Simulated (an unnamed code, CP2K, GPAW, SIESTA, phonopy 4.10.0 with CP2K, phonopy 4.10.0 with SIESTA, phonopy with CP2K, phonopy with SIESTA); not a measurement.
# GaN (P6_3mc): zone-centre modes from displaced atoms, part 3 of 4

Is this structure of GaN (P6_3mc) stable at the zone centre, and do the programs agree?

unnamed code; DFT PBE, scalar-relativistic, plane waves, PAW (first level; the others are named where they enter).

So far, highest optical zone-centre mode (no LO-TO term) (cm⁻¹): step 5 (linear response in the unnamed code, PBE) 656; step 9 (force constants by phonopy, CP2K PBE DZVP-MOLOPT-SR-GTH) 668.

The database entry behind the starting cell differs from later determinations by our own check (about 0.3 % short, ideal inner coordinate), so it need not match the best structure at ambient conditions.

## 10. Side by side: unnamed-code PBE and CP2K PBE DZVP-MOLOPT-SR-GTH 1200

Modes are matched by rank at each shared wavevector, so modes of unlike symmetry can be paired where their order differs.

Worked out from the results:

| Quantity | Value |
| --- | --- |
| root-mean-square difference | 9.27 cm⁻¹ |
| largest difference | 11.99 cm⁻¹ |

Mode numbers are those of the first run; the acoustic modes at Γ are left out. Frequencies side by side, by row:

| q (reciprocal lattice) | mode | unnamed-code PBE (cm⁻¹) | CP2K PBE DZVP-MOLOPT-SR-GTH 1200 (cm⁻¹) |
| --- | --- | --- | --- |
| 0 0 0 | 4 | 136.2 | 131.7 |
| 0 0 0 | 5 | 136.2 | 131.7 |
| 0 0 0 | 6 | 319.1 | 322.3 |
| 0 0 0 | 7 | 501.1 | 511.6 |
| 0 0 0 | 8 | 524.2 | 534 |
| 0 0 0 | 9 | 524.2 | 534 |
| 0 0 0 | 10 | 531.7 | 543.7 |
| 0 0 0 | 11 | 531.7 | 543.7 |
| 0 0 0 | 12 | 656.2 | 667.8 |

The largest difference on the solved modes is 12.0 cm⁻¹, 1.8 % of the first level's highest frequency, between 532 and 544 cm⁻¹ as paired by rank.

## 11. Relaxing the atoms, SIESTA PBE DZP

The cell is kept, and the atoms are brought to rest at this level, so that the force constants belong to its own geometry. Strictly confined atomic orbitals (DZP) keep the basis small; forces then carry an error of the basis and a ripple from the real-space grid.

This step: DFT PBE, numerical atomic orbitals (DZP), PseudoDojo norm-conserving pseudopotentials converted to PSML (SIESTA 5.4.2).

Input file relax.py:

```python
import os
import numpy as np
from ase.io import read, write
from ase.units import Rydberg
from ase.calculators.siesta import Siesta
from ase.calculators.siesta.parameters import Species
from ase.constraints import FixSymmetry
from ase.optimize import BFGS

def calculator(label):
    return Siesta(label='siesta', directory=label, command='mpirun -n 4 siesta < PREFIX.fdf > PREFIX.out', xc='PBE', basis_set='DZP',
                  energy_shift=0.005 * Rydberg, mesh_cutoff=800 * Rydberg, spin='non-polarized', pseudo_path=os.path.abspath('pseudo'), symlink_pseudos=True,
                  species=[Species(symbol=e, basis_set='DZP', pseudopotential=e + '.psml') for e in ['Ga', 'N']],
                  fdf_arguments={'kgrid.MonkhorstPack': ['9 0 0 0.0', '0 9 0 0.0', '0 0 6 0.0'], 'SCF.DM.Tolerance': 1e-6, 'MaxSCFIterations': 200, 'SCF.MustConverge': True,
                                 'ElectronicTemperature': '0.01 eV', 'SCF.Mixer.Weight': 0.2, 'SCF.Mixer.History': 8, 'Diag.ParallelOverK': True,
                                 'Grid.CellSampling': ['0.5 0.5 0.0', '0.5 0.0 0.5', '0.0 0.5 0.5']})

atoms = read('POSCAR')
atoms.set_constraint(FixSymmetry(atoms, symprec=1e-3))
atoms.calc = calculator('relax')
opt = BFGS(atoms, trajectory='relax.traj')
if not opt.run(fmax=0.002, steps=80):
    raise RuntimeError('relaxation not converged')
print('cell', atoms.cell.cellpar().round(4), 'volume per atom', round(atoms.get_volume() / len(atoms), 4))
```

Input file POSCAR:

```
Ga N 
 1.0000000000000000
     3.2183728390198172   -0.0000000000288673    0.0000000000000000
    -1.6091864194849090    2.7871926374554410   -0.0000000000000000
     0.0000000000000000    0.0000000000000000    5.2431525377207340
 Ga  N  
   2   2
Direct
  0.3333333333333333  0.6666666666666665 -0.0008644883178010
  0.6666666666666666  0.3333333333333334  0.4991355116821989
  0.3333333333333333  0.6666666666666665  0.3758644883178011
  0.6666666666666666  0.3333333333333334  0.8758644883178011
```

Command:

```bash
$ python relax.py
```

The program printed:

```text
[clock times left out]
Step          Energy          fmax
BFGS:    0    -4726.626475        0.007004
BFGS:    1    -4726.626477        0.004695
BFGS:    2    -4726.626479        0.000283
cell [  3.2184   3.2184   5.2432  90.      90.     120.    ] volume per atom 11.7581
```

Hardly anything moved in the relaxation; the energy changed by under 0.2 meV an atom.

The free energy falls by 0.0 meV an atom, and the optimiser's largest gradient ends at 2.8e-4 eV/Å.

## 12. Forces on displaced atoms, SIESTA PBE DZP

Input file forces.py:

```python
import os
import numpy as np
from ase.io import read, write
from ase.units import Rydberg
from ase.calculators.siesta import Siesta
from ase.calculators.siesta.parameters import Species
from glob import glob

def calculator(label):
    return Siesta(label='siesta', directory=label, command='mpirun -n 4 siesta < PREFIX.fdf > PREFIX.out', xc='PBE', basis_set='DZP',
                  energy_shift=0.005 * Rydberg, mesh_cutoff=800 * Rydberg, spin='non-polarized', pseudo_path=os.path.abspath('pseudo'), symlink_pseudos=True,
                  species=[Species(symbol=e, basis_set='DZP', pseudopotential=e + '.psml') for e in ['Ga', 'N']],
                  fdf_arguments={'kgrid.MonkhorstPack': ['9 0 0 0.0', '0 9 0 0.0', '0 0 6 0.0'], 'SCF.DM.Tolerance': 1e-6, 'MaxSCFIterations': 200, 'SCF.MustConverge': True,
                                 'ElectronicTemperature': '0.01 eV', 'SCF.Mixer.Weight': 0.2, 'SCF.Mixer.History': 8, 'Diag.ParallelOverK': True,
                                 'Grid.CellSampling': ['0.5 0.5 0.0', '0.5 0.0 0.5', '0.0 0.5 0.5']})

forces = []
for name in sorted(glob('POSCAR-*')):
    atoms = read(name, format='vasp')
    atoms.calc = calculator(name.replace('POSCAR', 'disp'))
    forces.append(atoms.get_forces())
    print(name, 'energy', round(atoms.get_potential_energy(), 6), 'eV  largest force', round(float(abs(forces[-1]).max()), 5), 'eV/A', flush=True)
np.save('forces.npy', np.array(forces))
```

Input file POSCAR:

```
Ga N 
 1.0000000000000000
     3.2183727978933327    0.0000000000000000    0.0000000000000000
    -1.6091863989466664    2.7871926018244269    0.0000000000000000
     0.0000000000000000    0.0000000000000000    5.2431524999999990
 Ga  N  
   2   2
Direct
  0.3333333333333333  0.6666666666666666 -0.0009190000000000
  0.6666666666666666  0.3333333333333333  0.4990810000000000
  0.3333333333333333  0.6666666666666666  0.3759212000000000
  0.6666666666666666  0.3333333333333333  0.8759212000000001
```

Input file displace.py:

```python
import phonopy
from phonopy.interface.calculator import read_crystal_structure, write_supercells_with_displacements

cell, info = read_crystal_structure('POSCAR', interface_mode='vasp')
ph = phonopy.Phonopy(cell, supercell_matrix=[1, 1, 1], primitive_matrix='P')
ph.generate_displacements(distance=0.01)
write_supercells_with_displacements('vasp', ph.supercell, ph.supercells_with_displacements)
ph.save('phonopy_disp.yaml')
print(len(ph.supercells_with_displacements), 'displaced supercells of', len(ph.supercell), 'atoms')
```

Command:

```bash
$ python displace.py
$ python forces.py
```

The program printed:

```text
POSCAR-001 energy -4726.625522 eV  largest force 0.18179 eV/A
POSCAR-002 energy -4726.625535 eV  largest force 0.17668 eV/A
POSCAR-003 energy -4726.62569 eV  largest force 0.14198 eV/A
POSCAR-004 energy -4726.625679 eV  largest force 0.14621 eV/A
```

Numbers from this step:

| Quantity | Value |
| --- | --- |
| net force left over, by displaced cell | 2.30e-4, 3.10e-4, 7.20e-4, 3.40e-4 eV/Å |

The largest force components lie between 0.14 and 0.18 eV/Å.

## 13. From forces to phonons, SIESTA PBE DZP

Input file phonons.py:

```python
import numpy as np
import phonopy

ph = phonopy.load('phonopy_disp.yaml', produce_fc=False, is_nac=False)
f = np.load('forces.npy')
ph.forces = f - f.mean(axis=1, keepdims=True)
ph.produce_force_constants()
ph.symmetrize_force_constants()
ph.run_qpoints([[0, 0, 0]])
print('THz', np.round(ph.qpoints.frequencies[0], 3))
ph.set_irreps([0, 0, 0], degeneracy_tolerance=0.05)
ph.show_irreps()
```

Command:

```bash
$ python phonons.py
```

The program printed:

```text
THz [-0.    -0.     0.     4.182  4.182 10.291 15.566 16.291 16.291 16.468
 16.468 19.744]

-------------------------------
  Irreducible representations
-------------------------------
q-point: [0. 0. 0.]
Point group: 6mm
Point group at q-point: 6mm

Original rotation matrices:

     1         2         3         4         5         6
 --------  --------  --------  --------  --------  --------
  1  0  0   1 -1  0   0 -1  0  -1  0  0  -1  1  0   0  1  0
  0  1  0   1  0  0   1 -1  0   0 -1  0  -1  0  0  -1  1  0
  0  0  1   0  0  1   0  0  1   0  0  1   0  0  1   0  0  1

     7         8         9        10        11        12
 --------  --------  --------  --------  --------  --------
  0  1  0   1  0  0   1 -1  0   0 -1  0  -1  0  0  -1  1  0
  1  0  0   1 -1  0   0 -1  0  -1  0  0  -1  1  0   0  1  0
  0  0  1   0  0  1   0  0  1   0  0  1   0  0  1   0  0  1

Transformation matrix:

 1.000  0.000  0.000
 0.000  1.000  0.000
 0.000  0.000  1.000

Rotation matrices after transformation matrix:

     E        C6        C3        C2        C3        C6
 --------  --------  --------  --------  --------  --------
  1  0  0   1 -1  0   0 -1  0  -1  0  0  -1  1  0   0  1  0
  0  1  0   1  0  0   1 -1  0   0 -1  0  -1  0  0  -1  1  0
  0  0  1   0  0  1   0  0  1   0  0  1   0  0  1   0  0  1

    sgd       sgv       sgd       sgv       sgd       sgv
 --------  --------  --------  --------  --------  --------
  0  1  0   1  0  0   1 -1  0   0 -1  0  -1  0  0  -1  1  0
  1  0  0   1 -1  0   0 -1  0  -1  0  0  -1  1  0   0  1  0
  0  0  1   0  0  1   0  0  1   0  0  1   0  0  1   0  0  1

Character table:

  1 (  -0.000): Not found. Try adjusting tolerance value in IRREPS.
    ( 3,   0.0) ( 2,   0.0) ( 0,   0.0) ( 1, 180.0) ( 0,   0.0) ( 2,   0.0)
    ( 1,   0.0) ( 1,   0.0) ( 1,   0.0) ( 1,   0.0) ( 1,   0.0) ( 1,   0.0)

  4 (   4.182): E2
    ( 2,   0.0) ( 1, 180.0) ( 1, 180.0) ( 2,   0.0) ( 1, 180.0) ( 1, 180.0)
    ( 0,   0.0) ( 0,   0.0) ( 0,   0.0) ( 0,   0.0) ( 0,   0.0) ( 0,   0.0)

  6 (  10.291): B1
    ( 1,   0.0) ( 1, 180.0) ( 1,   0.0) ( 1, 180.0) ( 1,   0.0) ( 1, 180.0)
    ( 1, 180.0) ( 1,   0.0) ( 1, 180.0) ( 1,   0.0) ( 1, 180.0) ( 1,   0.0)

  7 (  15.566): A1
    ( 1,   0.0) ( 1,   0.0) ( 1,   0.0) ( 1,   0.0) ( 1,   0.0) ( 1,   0.0)
    ( 1,   0.0) ( 1,   0.0) ( 1,   0.0) ( 1,   0.0) ( 1,   0.0) ( 1,   0.0)

  8 (  16.291): E1
    ( 2,   0.0) ( 1,   0.0) ( 1, 180.0) ( 2, 180.0) ( 1, 180.0) ( 1,   0.0)
    ( 0,   0.0) ( 0,   0.0) ( 0,   0.0) ( 0,   0.0) ( 0,   0.0) ( 0,   0.0)

 10 (  16.468): E2
    ( 2,   0.0) ( 1, 180.0) ( 1, 180.0) ( 2,   0.0) ( 1, 180.0) ( 1, 180.0)
    ( 0,   0.0) ( 0,   0.0) ( 0,   0.0) ( 0,   0.0) ( 0,   0.0) ( 0,   0.0)

 12 (  19.744): B1
    ( 1,   0.0) ( 1, 180.0) ( 1,   0.0) ( 1, 180.0) ( 1,   0.0) ( 1, 180.0)
    ( 1, 180.0) ( 1,   0.0) ( 1, 180.0) ( 1,   0.0) ( 1, 180.0) ( 1,   0.0)
```

Numbers from this step:

| Quantity | Value |
| --- | --- |
| highest optical zone-centre mode (no LO-TO term) | 658.6 cm⁻¹ |
| lowest optical zone-centre mode | 139.5 cm⁻¹ |

No LO-TO term; unit eigenvectors of the mass-weighted matrix. The modes at Γ (shares of kinetic energy by element, %):

| mode | frequency (cm⁻¹) | Ga % | N % |
| --- | --- | --- | --- |
| 1 | 0.0 | 83 | 17 |
| 2 | 0.0 | 83 | 17 |
| 3 | 0.0 | 83 | 17 |
| 4 | 139.5 | 87 | 13 |
| 5 | 139.5 | 87 | 13 |
| 6 | 343.3 | 100 | 0 |
| 7 | 519.2 | 17 | 83 |
| 8 | 543.4 | 17 | 83 |
| 9 | 543.4 | 17 | 83 |
| 10 | 549.3 | 13 | 87 |
| 11 | 549.3 | 13 | 87 |
| 12 | 658.6 | 0 | 100 |

The highest optical mode goes from 656.2 cm⁻¹ in the first level to 658.6 cm⁻¹ in the same cell.

## 14. The two compared: unnamed-code PBE and SIESTA PBE DZP

Modes are paired by rank here, not by symmetry.

Numbers from this step:

- root-mean-square difference: 15.97 cm⁻¹
- largest difference: 24.13 cm⁻¹

Mode numbers are those of the first run; the acoustic modes at Γ are left out. Frequencies side by side, by row:

| q (reciprocal lattice) | mode | unnamed-code PBE (cm⁻¹) | SIESTA PBE DZP (cm⁻¹) |
| --- | --- | --- | --- |
| 0 0 0 | 4 | 136.2 | 139.5 |
| 0 0 0 | 5 | 136.2 | 139.5 |
| 0 0 0 | 6 | 319.1 | 343.3 |
| 0 0 0 | 7 | 501.1 | 519.2 |
| 0 0 0 | 8 | 524.2 | 543.4 |
| 0 0 0 | 9 | 524.2 | 543.4 |
| 0 0 0 | 10 | 531.7 | 549.3 |
| 0 0 0 | 11 | 531.7 | 549.3 |
| 0 0 0 | 12 | 656.2 | 658.6 |

The largest difference on the solved modes is 24.1 cm⁻¹, 3.7 % of the first level's highest frequency, between 319 and 343 cm⁻¹ as paired by rank.

## 15. Atoms to rest in the given cell, CP2K GFN1-xTB

The cell is kept, and the atoms are brought to rest at this level, so that the force constants belong to its own geometry. Extended tight binding keeps a minimal basis and fitted matrix elements, to save cost against DFT; its parameters were fitted to molecules.

This step: GFN1-xTB tight binding, periodic (CP2K 2026.2).

Input file relax.py:

```python
import os
import numpy as np
from ase.io import read, write
from ase.calculators.cp2k import CP2K
from ase.constraints import FixSymmetry
from ase.optimize import BFGS

INP = '''&FORCE_EVAL
 &DFT
  &QS
   METHOD xTB
   EPS_DEFAULT 1E-12
   &XTB
    GFN_TYPE 1
    DO_EWALD T
    CHECK_ATOMIC_CHARGES F
   &END
  &END
  &POISSON
   &EWALD
    EWALD_TYPE SPME
    ALPHA 1.0
    GMAX 75
   &END
  &END
  &KPOINTS
   SCHEME MONKHORST-PACK 9 9 6
   GAMMA_CENTERED T
  &END
  &SCF
   EPS_SCF 1E-6
   SCF_GUESS ATOMIC
   ADDED_MOS 8
   &DIAGONALIZATION
   &END
   &MIXING
    METHOD BROYDEN_MIXING
    ALPHA 0.2
    NBUFFER 10
   &END
   &SMEAR
    METHOD FERMI_DIRAC
    ELECTRONIC_TEMPERATURE 300
   &END
  &END
 &END
&END'''

def calculator(label):
    return CP2K(command='mpirun -n 4 cp2k.psmp -s', label=label, xc=None, basis_set=None, basis_set_file=None, potential_file=None,
                pseudo_potential=None, cutoff=None, max_scf=200, poisson_solver=None, stress_tensor=False, print_level='MEDIUM', inp=INP)

atoms = read('POSCAR')
atoms.set_constraint(FixSymmetry(atoms, symprec=1e-3))
atoms.calc = calculator('relax')
opt = BFGS(atoms, trajectory='relax.traj')
if not opt.run(fmax=0.002, steps=80):
    raise RuntimeError('relaxation not converged')
print('cell', atoms.cell.cellpar().round(4), 'volume per atom', round(atoms.get_volume() / len(atoms), 4))
```

Input file POSCAR:

```
Ga N 
 1.0000000000000000
     3.2183728390198172   -0.0000000000288673    0.0000000000000000
    -1.6091864194849090    2.7871926374554410   -0.0000000000000000
     0.0000000000000000    0.0000000000000000    5.2431525377207340
 Ga  N  
   2   2
Direct
  0.3333333333333333  0.6666666666666665 -0.0008644883178010
  0.6666666666666666  0.3333333333333334  0.4991355116821989
  0.3333333333333333  0.6666666666666665  0.3758644883178011
  0.6666666666666666  0.3333333333333334  0.8758644883178011
```

Command:

```bash
$ python relax.py
```

The program printed:

```text
[clock times left out]
Step          Energy          fmax
BFGS:    0     -240.982747        0.241816
BFGS:    1     -240.985628        0.171383
BFGS:    2     -240.988321        0.011270
BFGS:    3     -240.988361        0.000477
cell [  3.2184   3.2184   5.2432  90.      90.     120.    ] volume per atom 11.7581
```

Relaxation path:

| step | energy less that of the first step (eV) | largest force (eV/Å) |
| --- | --- | --- |
| 1 | 0.0000 | 0.2418 |
| 2 | -0.0029 | 0.1714 |
| 3 | -0.0056 | 0.0113 |
| 4 | -0.0056 | 0.0005 |

The atoms that moved most (Å):

| atom | dx | dy | dz | length |
| --- | --- | --- | --- | --- |
| Ga2 | 0.000 | 0.000 | 0.011 | 0.011 |
| N4 | 0.000 | 0.000 | -0.011 | 0.011 |
| N3 | 0.000 | 0.000 | -0.011 | 0.011 |
| Ga1 | 0.000 | 0.000 | 0.011 | 0.011 |

The relaxed structure:

```xyz
4
Lattice="3.2184 0.0000 0.0000 -1.6092 2.7872 0.0000 0.0000 0.0000 5.2432" Properties=species:S:1:pos:R:3 pbc="T T T"
Ga    0.0000    1.8581    0.0068
Ga    1.6092    0.9291    2.6284
N     0.0000    1.8581    1.9594
N     1.6092    0.9291    4.5809
```

The free energy falls by 1.4 meV an atom, and the optimiser's largest gradient ends at 4.8e-4 eV/Å.

## 16. Forces on displaced atoms, CP2K GFN1-xTB

Input file forces.py:

```python
import os
import numpy as np
from ase.io import read, write
from ase.calculators.cp2k import CP2K
from glob import glob

INP = '''&FORCE_EVAL
 &DFT
  &QS
   METHOD xTB
   EPS_DEFAULT 1E-12
   &XTB
    GFN_TYPE 1
    DO_EWALD T
    CHECK_ATOMIC_CHARGES F
   &END
  &END
  &POISSON
   &EWALD
    EWALD_TYPE SPME
    ALPHA 1.0
    GMAX 75
   &END
  &END
  &KPOINTS
   SCHEME MONKHORST-PACK 9 9 6
   GAMMA_CENTERED T
  &END
  &SCF
   EPS_SCF 1E-6
   SCF_GUESS ATOMIC
   ADDED_MOS 8
   &DIAGONALIZATION
   &END
   &MIXING
    METHOD BROYDEN_MIXING
    ALPHA 0.2
    NBUFFER 10
   &END
   &SMEAR
    METHOD FERMI_DIRAC
    ELECTRONIC_TEMPERATURE 300
   &END
  &END
 &END
&END'''

def calculator(label):
    return CP2K(command='mpirun -n 4 cp2k.psmp -s', label=label, xc=None, basis_set=None, basis_set_file=None, potential_file=None,
                pseudo_potential=None, cutoff=None, max_scf=200, poisson_solver=None, stress_tensor=False, print_level='MEDIUM', inp=INP)

forces = []
for name in sorted(glob('POSCAR-*')):
    atoms = read(name, format='vasp')
    atoms.calc = calculator(name.replace('POSCAR', 'disp'))
    forces.append(atoms.get_forces())
    print(name, 'energy', round(atoms.get_potential_energy(), 6), 'eV  largest force', round(float(abs(forces[-1]).max()), 5), 'eV/A', flush=True)
    atoms.calc.close()
np.save('forces.npy', np.array(forces))
```

Input file POSCAR:

```
Ga N 
 1.0000000000000000
     3.2183727978933327    0.0000000000000000    0.0000000000000000
    -1.6091863989466664    2.7871926018244269    0.0000000000000000
     0.0000000000000000    0.0000000000000000    5.2431524999999990
 Ga  N  
   2   2
Direct
  0.3333333333333333  0.6666666666666666  0.0012987000000000
  0.6666666666666666  0.3333333333333333  0.5012987000000000
  0.3333333333333333  0.6666666666666666  0.3737013000000000
  0.6666666666666666  0.3333333333333333  0.8737013000000000
```

displace.py: that of step 12 with these lines changed.

```diff
@@ -5,3 +5,3 @@
 ph = phonopy.Phonopy(cell, supercell_matrix=[1, 1, 1], primitive_matrix='P')
-ph.generate_displacements(distance=0.01)
+ph.generate_displacements(distance=0.03)
 write_supercells_with_displacements('vasp', ph.supercell, ph.supercells_with_displacements)
```

Command:

```bash
$ python displace.py
$ python forces.py
```

The program printed:

```text
POSCAR-001 energy -240.981883 eV  largest force 0.41684 eV/A
POSCAR-002 energy -240.982065 eV  largest force 0.38188 eV/A
POSCAR-003 energy -240.982981 eV  largest force 0.31284 eV/A
POSCAR-004 energy -240.9828 eV  largest force 0.34566 eV/A
```

Numbers from this step:

| Item | Value |
| --- | --- |
| net force left over, by displaced cell | 0, 0, 0, 0 eV/Å |

The largest force components lie between 0.31 and 0.42 eV/Å.

[end of part 3 of 4]

[Host names and launcher messages were left out of these logs when they were recorded.]

[Logs are printed without paths, hosts, clocks, repeated set-up lines and the standing remarks that a program may print on its own settings, such as how far it seeks lower states.]

[Hosts, paths, dates, database ids (printed as entryN), source tags and the programs' standing remarks are cut or masked in the printed files.]
